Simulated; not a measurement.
**V_N-V_Al in AlN (F-43m), charge −2**

Wanted: the geometry of V_N-V_Al at charge −2 in AlN (F-43m), and the states that it brings. We take a cell of 54 host atoms with 1 N and 1 Al taken out.

Program: an electronic-structure code. Level of theory: plane-wave PAW DFT, r2SCAN; relaxation and single points of a defect supercell at fixed charge in a uniform background. Results are calculated unless marked as measured.

### Step 1. The structure

The cell holds 52 atoms: 26 Al and 26 N. Cell: a = 9.269 Å, b = 9.269 Å, c = 9.269 Å, α = 60.0°, β = 60.0°, γ = 60.0°. It derives from AlN (space group F-43m). Nearest the centre at fractional (0.375, 0.375, 0.542): Al27 at 2.38 Å, Al31 at 2.38 Å, Al43 at 2.38 Å, N12 at 2.38 Å, N24 at 2.38 Å, N28 at 2.38 Å, N16 at 3.23 Å, N10 at 3.23 Å. The cell carries charge −2.

Coordinates:

```xyz
52
Lattice="0.0000 6.5542 6.5542 6.5542 0.0000 6.5542 6.5542 6.5542 0.0000" Properties=species:S:1:pos:R:3 pbc="T T T"
Al    0.0000    0.0000    0.0000
N     1.0924    1.0924    1.0924
Al    2.1847    2.1847    0.0000
N     3.2771    3.2771    1.0924
Al    4.3695    4.3695    0.0000
N     5.4618    5.4618    1.0924
Al    2.1847    0.0000    2.1847
N     3.2771    1.0924    3.2771
Al    4.3695    2.1847    2.1847
N     5.4618    3.2771    3.2771
Al    6.5542    4.3695    2.1847
N     7.6466    5.4618    3.2771
Al    4.3695    0.0000    4.3695
N     5.4618    1.0924    5.4618
Al    6.5542    2.1847    4.3695
N     7.6466    3.2771    5.4618
Al    8.7389    4.3695    4.3695
N     9.8313    5.4618    5.4618
Al    0.0000    2.1847    2.1847
N     1.0924    3.2771    3.2771
Al    2.1847    4.3695    2.1847
N     3.2771    5.4618    3.2771
Al    4.3695    6.5542    2.1847
N     5.4618    7.6466    3.2771
Al    2.1847    2.1847    4.3695
N     3.2771    3.2771    5.4618
Al    4.3695    4.3695    4.3695
N     7.6466    7.6466    5.4618
Al    4.3695    2.1847    6.5542
N     5.4618    3.2771    7.6466
Al    6.5542    4.3695    6.5542
N     7.6466    5.4618    7.6466
Al    8.7389    6.5542    6.5542
N     9.8313    7.6466    7.6466
Al    0.0000    4.3695    4.3695
N     1.0924    5.4618    5.4618
Al    2.1847    6.5542    4.3695
N     3.2771    7.6466    5.4618
Al    4.3695    8.7389    4.3695
N     5.4618    9.8313    5.4618
Al    2.1847    4.3695    6.5542
N     3.2771    5.4618    7.6466
Al    4.3695    6.5542    6.5542
N     5.4618    7.6466    7.6466
Al    6.5542    8.7389    6.5542
N     7.6466    9.8313    7.6466
Al    4.3695    4.3695    8.7389
N     5.4618    5.4618    9.8313
Al    6.5542    6.5542    8.7389
N     7.6466    7.6466    9.8313
Al    8.7389    8.7389    8.7389
N     9.8313    9.8313    9.8313
```

Known beforehand: the electronic dielectric constant, 4.64, and the static one, 8.51, computed on the host (DFPT, PBEsol, on the r2SCAN cell), and a cell off the functional's own equilibrium shifts the ionic part.

The cell's shortest repeat is 9.3 Å.

Spin is on, and the cell's moment is fixed at 2 μB.

### Step 2. Geometry, r2SCAN

Each atom starts 0.05 Å or so off its site in a random direction: a symmetric start keeps its symmetry, and would miss off-centre moves and Jahn–Teller distortions. Forces are taken at one point at (¼, ¼, ¼). The cell holds 2 electrons more than the neutral one, with a uniform background that keeps it neutral on the whole. The moment is locked at 2 μB to get this spin state; other moments, where tried, are runs of their own.

The input, qm2_M2.relax/input.yaml:

```yaml
crystal:
  lattice:
    - [0.0, 6.55418986, 6.55418986]
    - [6.55418986, 0.0, 6.55418986]
    - [6.55418986, 6.55418986, 0.0]
  atoms:
    - { symbol: Al, position: [0.0, 0.0, 0.0] }
    - { symbol: "N", position: [0.08333333, 0.08333333, 0.08333333] }
    - { symbol: Al, position: [0.0, 0.0, 0.33333333] }
    - { symbol: "N", position: [0.08333333, 0.08333333, 0.41666667] }
    - { symbol: Al, position: [0.0, 0.0, 0.66666667] }
    - { symbol: "N", position: [0.08333333, 0.08333333, 0.75] }
    - { symbol: Al, position: [0.0, 0.33333333, 0.0] }
    - { symbol: "N", position: [0.08333333, 0.41666667, 0.08333333] }
    - { symbol: Al, position: [0.0, 0.33333333, 0.33333333] }
    - { symbol: "N", position: [0.08333333, 0.41666667, 0.41666667] }
    - { symbol: Al, position: [0.0, 0.33333333, 0.66666667] }
    - { symbol: "N", position: [0.08333333, 0.41666667, 0.75] }
    - { symbol: Al, position: [0.0, 0.66666667, 0.0] }
    - { symbol: "N", position: [0.08333333, 0.75, 0.08333333] }
    - { symbol: Al, position: [0.0, 0.66666667, 0.33333333] }
    - { symbol: "N", position: [0.08333333, 0.75, 0.41666667] }
    - { symbol: Al, position: [0.0, 0.66666667, 0.66666667] }
    - { symbol: "N", position: [0.08333333, 0.75, 0.75] }
    - { symbol: Al, position: [0.33333333, 0.0, 0.0] }
    - { symbol: "N", position: [0.41666667, 0.08333333, 0.08333333] }
    - { symbol: Al, position: [0.33333333, 0.0, 0.33333333] }
    - { symbol: "N", position: [0.41666667, 0.08333333, 0.41666667] }
    - { symbol: Al, position: [0.33333333, 0.0, 0.66666667] }
    - { symbol: "N", position: [0.41666667, 0.08333333, 0.75] }
    - { symbol: Al, position: [0.33333333, 0.33333333, 0.0] }
    - { symbol: "N", position: [0.41666667, 0.41666667, 0.08333333] }
    - { symbol: Al, position: [0.33333333, 0.33333333, 0.33333333] }
    - { symbol: "N", position: [0.41666667, 0.41666667, 0.75] }
    - { symbol: Al, position: [0.33333333, 0.66666667, 0.0] }
    - { symbol: "N", position: [0.41666667, 0.75, 0.08333333] }
    - { symbol: Al, position: [0.33333333, 0.66666667, 0.33333333] }
    - { symbol: "N", position: [0.41666667, 0.75, 0.41666667] }
    - { symbol: Al, position: [0.33333333, 0.66666667, 0.66666667] }
    - { symbol: "N", position: [0.41666667, 0.75, 0.75] }
    - { symbol: Al, position: [0.66666667, 0.0, 0.0] }
    - { symbol: "N", position: [0.75, 0.08333333, 0.08333333] }
    - { symbol: Al, position: [0.66666667, 0.0, 0.33333333] }
    - { symbol: "N", position: [0.75, 0.08333333, 0.41666667] }
    - { symbol: Al, position: [0.66666667, 0.0, 0.66666667] }
    - { symbol: "N", position: [0.75, 0.08333333, 0.75] }
    - { symbol: Al, position: [0.66666667, 0.33333333, 0.0] }
    - { symbol: "N", position: [0.75, 0.41666667, 0.08333333] }
    - { symbol: Al, position: [0.66666667, 0.33333333, 0.33333333] }
    - { symbol: "N", position: [0.75, 0.41666667, 0.41666667] }
    - { symbol: Al, position: [0.66666667, 0.33333333, 0.66666667] }
    - { symbol: "N", position: [0.75, 0.41666667, 0.75] }
    - { symbol: Al, position: [0.66666667, 0.66666667, 0.0] }
    - { symbol: "N", position: [0.75, 0.75, 0.08333333] }
    - { symbol: Al, position: [0.66666667, 0.66666667, 0.33333333] }
    - { symbol: "N", position: [0.75, 0.75, 0.41666667] }
    - { symbol: Al, position: [0.66666667, 0.66666667, 0.66666667] }
    - { symbol: "N", position: [0.75, 0.75, 0.75] }
  host:
    repeats: [3, 3, 3]
    atoms:
      - { symbol: Al, position: [0.0, 0.0, 0.0] }
      - { symbol: "N", position: [0.25, 0.25, 0.25] }
total_charge: -2
basis:
  ecutwfc: 500
  xc_grid: 2
hamiltonian:
  xc: r2scan
  pseudopotentials: { kind: paw, paw: { folder: soft_1 } }
kpoints:
  mp_grid: { grid: [1, 1, 1], shift: [0.25, 0.25, 0.25] }
magnetization:
  spin_polarized: true
  initial_magnetization: 2
  spin_locking: { lock_magnetization: hard }
scf:
  occupations: { method: fixed }
  max_iter: 80
output:
  forces: true
  charged_corrections:
    epsilon: 4.64
    static_epsilon: 8.51
    defect_position: [0.375, 0.375, 0.541667]
relax:
  f_tol: 0.02
  max_steps: 80
  random_displacement: { amplitude: 0.05, seed: 3562 }
checkpoint:
  write: "../qm2_M2.relax.run"
  compress: false
  write_wavefunctions: true
  write_every: 100000
```

The run is started by

```console
> dft run input.yaml --threads 4 --pin off --max-ram 7536MiB --backend cpu --events-out ev --progress --plain --runs-dir out
```

Numbers of over 12 decimals in the logs are rounded to 6 here.

The program printed:

```text
[... repeated set-up lines and file paths are left out, and long positions are rounded to six places ...]
Warning: This run holds its total moment fixed (magnetization.spin_locking.lock_magnetization: hard) and mixes its density by anderson or broyden (scf.mixing.algorithm, typed or taken by auto). [...]
Engine: dft, aarch64-unknown-linux-gnu
Pseudopotentials: kind: paw
Pseudopotential: Al, paw, valence charge 3, recommended cutoff 500 eV (meta_gga), soft_1/Al.paw
Pseudopotential: N, paw, valence charge 5, recommended cutoff 500 eV (meta_gga), soft_1/N.paw
Functional definition: r2SCAN
  parameter k0 = 0.174
  parameter k1 = 0.065
  parameter a1 = 4.9479
  exchange = r2scan_x(k0 = k0, k1 = k1, a1 = a1)
  correlation = r2scan_c
Crystal: 52 atoms, lattice volume = 563.102 Å³
Basis set: ecut = 500 eV, 14331 PW (Γ), exchange–correlation on 144×144×144 points (8 copies of the dense FFT grid, shifted against one another)
Bands: 158, of which v1, the nominal top of the filled ones, is band 105 counted from 1 (104 counted from 0)
Symmetry: 1 space group operations
k-points: 1
Non-local potential: Al, projectors of the file, l = 0: 2, l = 1: 2, l = 2: 1
Non-local potential: N, projectors of the file, l = 0: 2, l = 1: 2, l = 2: 1
PAW form: soft (Blöchl's): semilocal exchange-correlation on the pseudo side does not see the compensation charge
PAW frozen core: Al, regenerated for the run's functional (the file was generated under x = pbe(κ = 0.804, μ = 0.219515), c = pbe(β = 0.066725))
PAW frozen core: N, regenerated for the run's functional (the file was generated under x = pbe(κ = 0.804, μ = 0.219515), c = pbe(β = 0.066725))
PAW one-centre angular grid: Al, 302 points (default); XC on 160 Gauss nodes
PAW one-centre angular grid: N, 302 points (default); XC on 160 Gauss nodes
Initial density: superposition of atomic densities (chi_scale 0.1, normalization cell, long waves kept (reshape's long-wave potential 0.14 eV rms))
Starting moments: Σ|m| = 2 μB on 52 of 52 sites
Initial wavefunctions: pseudopotential atomic-orbital guess
Functional: x = r2scan, c = r2scan; τ floored in thin density (d = 2e-4 eV/Å³)
SCF iter   1: F=—  HF=-24129.597953 eV  |F-HF|=—  |Δ(HF+E_count)|=         —  Δρ=6.23e-2 (↑6.06e-2 ↓6.23e-2)  dr2=1.09e2  dr2_τ=3.30e0  dr2_m=1.08e-1  M=2.000 μB ∫|m|=2.003 μB  β_m=1.20  ethr=3.10e-3  ⟨swp⟩=5.0  Hψ=1038  notcnv=0  defer=100
preconditioner: auto → Resta (q_TF=auto, 2.315 Å⁻¹)  ε∞=3.3  [insulator: Δε(μ)=0.340 eV  Ē_g=14.915 eV  n_scr=112 (ndim 8)  ℏωp=22.7 eV  f_vac=0.000  ε∞_Penn≈3.3]
spin=Collinear: Resta preconditioning applied to the charge; magnetization (m = ρ↑ − ρ↓) channel mixes plain (no charge-response kernel on spin).
SCF iter   2: F=—  HF=-24110.455761 eV  |F-HF|=—  |Δ(HF+E_count)|=    1.91e1  Δρ=3.24e-2 (↑3.24e-2 ↓3.21e-2)  dr2=2.90e1  dr2_τ=2.45e-1  dr2_m=1.22e-2  M=2.000 μB ∫|m|=2.093 μB  β_m=1.20  ethr=3.10e-3  ⟨swp⟩=3.0  Hψ=557  notcnv=0  defer=101  κ⁻¹=1.0e0(r=1)
SCF iter   3: F=—  HF=-24107.923002 eV  |F-HF|=—  |Δ(HF+E_count)|=    2.53e0  Δρ=2.04e-2 (↑1.71e-2 ↓2.04e-2)  dr2=5.69e0  dr2_τ=6.09e-2  dr2_m=1.32e-1  M=2.000 μB ∫|m|=2.195 μB  β_m=1.20  ethr=3.10e-3  ⟨swp⟩=3.0  Hψ=499  notcnv=0  defer=100  κ⁻¹=7.1e-2(r=2)
SCF iter   4: F=—  HF=-24108.568395 eV  |F-HF|=—  |Δ(HF+E_count)|=   6.45e-1  Δρ=1.40e-2 (↑1.28e-2 ↓1.40e-2)  dr2=3.15e0  dr2_τ=2.62e-2  dr2_m=1.39e-2  M=2.000 μB ∫|m|=2.226 μB  β_m=1.20  ethr=2.71e-3  ⟨swp⟩=2.0  Hψ=501  notcnv=0  defer=100  κ⁻¹=1.1e-2(r=3)
SCF iter   5: F=—  HF=-24108.522029 eV  |F-HF|=—  |Δ(HF+E_count)|=   4.64e-2  Δρ=5.51e-3 (↑4.99e-3 ↓5.51e-3)  dr2=3.65e-1  dr2_τ=1.02e-2  dr2_m=3.07e-2  M=2.000 μB ∫|m|=2.325 μB  β_m=1.20  ethr=1.50e-3  ⟨swp⟩=2.5  Hψ=503  notcnv=0  defer=97  κ⁻¹=2.9e-3(r=4)
SCF iter   6: F=—  HF=-24108.706816 eV  |F-HF|=—  |Δ(HF+E_count)|=   1.85e-1  Δρ=1.43e-2 (↑2.76e-3 ↓1.43e-2)  dr2=2.07e0  dr2_τ=2.63e-2  dr2_m=2.45e-1  M=2.000 μB ∫|m|=2.312 μB  β_m=1.20  ethr=1.74e-4  ⟨swp⟩=3.0  Hψ=406  notcnv=0  defer=102  κ⁻¹=2.4e-3(r=5)
SCF iter   7: F=—  HF=-24108.696230 eV  |F-HF|=—  |Δ(HF+E_count)|=   1.06e-2  Δρ=1.33e-2 (↑2.77e-3 ↓1.33e-2)  dr2=1.75e0  dr2_τ=2.35e-2  dr2_m=2.13e-1  M=2.000 μB ∫|m|=2.293 μB  β_m=1.20  ethr=1.74e-4  ⟨swp⟩=1.0  Hψ=332  notcnv=0  defer=100  κ⁻¹=1.9e-4(r=6)
SCF iter   8: F=—  HF=-24108.696114 eV  |F-HF|=—  |Δ(HF+E_count)|=   1.15e-4  Δρ=1.25e-2 (↑2.67e-3 ↓1.25e-2)  dr2=1.55e0  dr2_τ=2.10e-2  dr2_m=1.88e-1  M=2.000 μB ∫|m|=2.283 μB  β_m=1.20  ethr=1.74e-4  ⟨swp⟩=1.5  Hψ=221  notcnv=0  defer=96  κ⁻¹=2.4e-5(r=7)
SCF iter   9: F=—  HF=-24108.741328 eV  |F-HF|=—  |Δ(HF+E_count)|=   4.52e-2  Δρ=2.37e-2 (↑2.01e-3 ↓2.37e-2)  dr2=5.42e0  dr2_τ=7.82e-2  dr2_m=7.14e-1  M=2.000 μB ∫|m|=2.418 μB  β_m=1.20  ethr=1.74e-4  ⟨swp⟩=3.0  Hψ=411  notcnv=0  defer=102  κ⁻¹=5.3e-6(r=8)
SCF iter  10: F=—  HF=-24108.757038 eV  |F-HF|=—  |Δ(HF+E_count)|=   1.57e-2  Δρ=2.55e-2 (↑1.86e-3 ↓2.55e-2)  dr2=6.28e0  dr2_τ=9.11e-2  dr2_m=8.36e-1  M=2.000 μB ∫|m|=2.442 μB  β_m=1.20  ethr=1.74e-4  ⟨swp⟩=2.0  Hψ=499  notcnv=0  defer=102  κ⁻¹=1.1e-5(r=8)
[...]
relax step  11: F+E_penalty+E_count = -24111.43308572 eV  Δ(F+E_penalty+E_count) = -1.087e-3 eV  max|allowed force component| = 1.402e-2 eV/Å  Δτ_max = 0.0098 Å  (10 SCF iters, accepted)
NSCF: frozen V_eff on 1 k-points
the band table was solved once a step of the walk had ended and its energy, with any forces and stress, was formed, with the checks that follow a solve (1881 applications of the Hamiltonian). They found nothing against the state; [...]
iter 1 solved again at ethr=2.13e-11 eV; its pass at ethr=3.10e-3 eV (dr2=4.48e-8 eV) is discarded
SCF iter   1: F=—  HF=-24111.433086 eV  |F-HF|=—  |Δ(HF+E_count)|=         —  Δρ=1.72e-6 (↑1.67e-6 ↓1.72e-6)  dr2=4.48e-8  dr2_τ=5.22e-10  dr2_m=6.12e-10  M=2.000 μB ∫|m|=2.269 μB  β_m=1.20  ethr=2.13e-11  ⟨swp⟩=1.0  Hψ=880  notcnv=0
SCF iter   2: F=-24111.433086 eV  HF=-24111.433086 eV  |F-HF|=2.69e-8  |Δ(HF+E_count)|=   2.14e-8  Δρ=1.22e-6 (↑1.18e-6 ↓1.22e-6)  dr2=2.32e-8  dr2_τ=2.53e-10  dr2_m=1.25e-10  M=2.000 μB ∫|m|=2.269 μB  ethr=2.13e-11  ⟨swp⟩=3.0  Hψ=693  notcnv=0
SCF 12 converged in 2 iterations: F = -24111.433086 eV  dr2 = 2.32e-8
NSCF: frozen V_eff on 1 k-points
the band table was solved once a step of the walk had ended and its energy, with any forces and stress, was formed, with the checks that follow a solve (1280 applications of the Hamiltonian). They found nothing against the state; [...]
SCF converged after 2 iterations
Stability not checked: this state was not tested for a lower state beside it, because the mixer in use, unlike msr1, does not test its closes by its own steps (another_mixer; see scf.mixing.algorithm and scf.lower_state_search)
Magnetization: 2.0000 μB (106.0000 up, 104.0000 down)
Absolute magnetization: 2.2765 μB (∫|ρ↑−ρ↓|, with the PAW one-centre terms)
Spin contamination: 0.0202 ħ² per cell (⟨S²⟩ above its minimum at these occupations)
Per-site moments (μB) at R_I (Å): [(0.000670246, 0.779158), (-0.00125726, 0.777774), (0.0006175, 0.777839), [... 49 left out ...]
Free energy (F): -24111.433086 eV
Harris-Foulkes:  -24111.433086 eV  (|F-HF|=2.69e-8)
Internal energy: -24111.433086 eV  (E = F + TS)
E sigma→0 (E₀):  -24111.433086 eV
Fermi energy:    8.932025 (↑ 9.878004, ↓ 7.697870) eV
--- Per-component energies (eV) ---
  E_band       = 228.636464
  E_kinetic    = 4124.103692
  E_local      = -5907.715374  (includes V_loc(G=0)·N_el)
  E_nonlocal   = 1138.916634
  E_hartree    = 2216.532433
  E_xc         = -2516.087021
  E_vxc        = -3082.552648  (∫ρ·V_xc dr)
  E_paw        = -15731.589141  (= ΣΔE_a)
  E_vpaw       = -641.882025  (= ΣTr[D̂ρ^β])
  E_aug_tail   = -0.000127  (compensation charges beyond the density's cutoff)
  E_vtau       = 164.701740  (kinetic-family band-sum trace: ∫τ·v_τ [+ j·A + Jᵃ·Aᵃ] dr)
  E_ewald      = -7433.262686
  E_core_change = -2.331495  (= ΣΔE_core)
  E_smearing   = -0.000000  (= −TS)
  E_closure    = 0.000000  (closes the sum)
  E_deformation_potential = -33.121952  (in the stress; not in F)
  Σ components = -24111.433086   (vs F -24111.433086, Δ=0.00e0)
--- Forces (eV/Å), atoms counted from 1 ---
  atom   1  Al    -0.00023664    -0.00316708    -0.00013716
  atom   2  N      0.00093551     0.00358484    -0.00054577
  [... 9 atoms left out ...]
  atom  12  N      0.00174996     0.00158828     0.00193346
  [... 3 atoms left out ...]
  atom  16  N     -0.00448049    -0.00049211     0.00966689
  [... 7 atoms left out ...]
  atom  24  N     -0.00251818     0.00274109    -0.00009232
  [... 2 atoms left out ...]
  atom  27  Al     0.00303952     0.00063139     0.00655584
  atom  28  N     -0.00104845    -0.00115752    -0.00073405
  [... 2 atoms left out ...]
  atom  31  Al    -0.00032676     0.00065828    -0.00667376
  [... 1 atom left out ...]
  atom  33  Al    -0.00155083    -0.00731353    -0.00393707
  [... 5 atoms left out ...]
  atom  39  Al    -0.00234270     0.00577459     0.00887584
  [... 3 atoms left out ...]
  atom  43  Al    -0.00192075    -0.00437481    -0.00076420
  [... 1 atom left out ...]
  atom  45  Al    -0.00061783     0.00439631     0.00148064
  [... 7 atoms left out ...]
  max |Σ_I F_I| component: 4.02e-3 eV/Å
--- Charged-cell corrections in eV (Makov–Payne, q = -2.000 e, ε = 8.510) ---
  F (periodic)     = -24111.433086  (uncorrected; the corrections below are reported, never added to it)
  E_corr1          = +1.183667  (monopole, q²α_M/2εL)
  F Makov-Payne    = -24110.249419  (F + E_corr1; no measured alignment; for a localised charge, not one spread in a band: unchecked)
  no potential alignment in this run, which stands beside a crystal: run the host's input off dft write-host-input, and read the two finished runs by dft place-levels (neither reads a slab, a wire or a sheet, whose cell leaves a vacuum)
--- Band table (eV) ---
  k-point 0 ↑: bands = ["-9.4207", "-8.6999", "-8.3366", "-8.3089", [... 150 left out ...] "17.5086", "17.8963", "17.9197", "18.0455"]
  k-point 0 ↓: bands = ["-9.3780", "-8.6486", "-8.2847", "-8.2725", [... 150 left out ...] "17.5719", "17.9605", "17.9818", "18.1010"]
--- Relaxed structure (11 steps of the walk, 10 accepted, 0 SCFs on fresh bases) ---
  F+E_penalty+E_count = -24111.43308572 eV   max|allowed force component| = 1.402e-2 eV/Å
  atoms:
    - { symbol: Al, position: [-0.000394, -0.000517, -0.000553] }
    - { symbol: N, position: [0.082310, 0.082127, 0.084615] }
    [... 9 atoms left out ...]
    - { symbol: N, position: [0.054883, 0.425646, 0.759199] }
    [... 3 atoms left out ...]
    - { symbol: N, position: [0.089765, 0.746100, 0.415395] }
    [... 7 atoms left out ...]
    - { symbol: N, position: [0.423113, 0.060790, 0.756854] }
    [... 2 atoms left out ...]
    - { symbol: Al, position: [0.337568, 0.336593, 0.332621] }
    - { symbol: N, position: [0.423330, 0.424713, 0.754764] }
    [... 2 atoms left out ...]
    - { symbol: Al, position: [0.353070, 0.650164, 0.331326] }
    [... 1 atom left out ...]
    - { symbol: Al, position: [0.334913, 0.661864, 0.668471] }
    [... 5 atoms left out ...]
    - { symbol: Al, position: [0.663079, 0.004855, 0.665456] }
    [... 3 atoms left out ...]
    - { symbol: Al, position: [0.649508, 0.352504, 0.332154] }
    [... 1 atom left out ...]
    - { symbol: Al, position: [0.660660, 0.334770, 0.668564] }
    [... 7 atoms left out ...]
```

Run time: 6.6 min. Hardware: 4 threads of Arm Neoverse N1, shared host; peak memory 1.7 GiB.

The steps of the relaxation:

| step | energy less that of the first step (eV) | largest force component (eV/Å) |
| --- | --- | --- |
| 1 | 0.0000 | 2.3936 |
| 2 | -1.9999 | 1.1528 |
| 3 | -2.2988 | 1.5073 |
| 4 | -2.6427 | 0.2539 |
| 5 | -2.6843 | 0.3053 |
| 6 | -1.3516 | 2.7360 |
| 7 | -2.7158 | 0.1899 |
| 8 | -2.7191 | 0.1835 |
| 9 | -2.7282 | 0.0551 |
| 10 | -2.7294 | 0.0336 |
| 11 | -2.7304 | 0.0140 |

Relaxation step 6 was tried and not accepted.

The atoms that moved most (Å, from the sites as typed, ahead of the random displacement, the mean shift of all atoms taken out):

```csv
atom,dx,dy,dz,length
N12,0.121,-0.123,-0.123,0.212
Al31,-0.120,0.119,0.026,0.171
N24,-0.101,0.090,-0.101,0.169
Al43,0.119,-0.117,0.018,0.168
N28,0.085,0.078,0.101,0.154
Al49,-0.029,-0.028,-0.057,0.070
Al25,-0.042,-0.039,0.026,0.063
Al27,0.018,0.026,0.054,0.063
```

The largest force component ends at 0.0140 eV/Å, within the tolerance of 0.02 eV/Å. The energy fell by 2.73 eV, counted from the randomly displaced start.

Neighbours of the ideal centre at the end:

```
atom  distance (Å)
Al43         2.285
Al31         2.292
Al27         2.342
 N28         2.513
 N24         2.538
 N12         2.581
 N16         3.188
Al39         3.191
 N38         3.192
Al45         3.197
Al33         3.208
Al17         3.216
Al23         3.225
 N10         3.225
 N22         3.230
Al11         3.240
```

[end of part 1 of 2]

[Logs are printed without paths, hosts, clocks, repeated set-up lines and the standing remarks that a program may print on its own settings, such as how far it seeks lower states.]

[Hosts, paths, dates, database ids (printed as entryN), source tags and the programs' standing remarks are cut or masked in the printed files.]

[A defect's name tells the site on which it was built; relaxed atoms can leave that site.]

[For some hosts the program warned that the k-mesh of the response run may be too coarse for force constants and the static dielectric constant; such warnings are not shown here.]
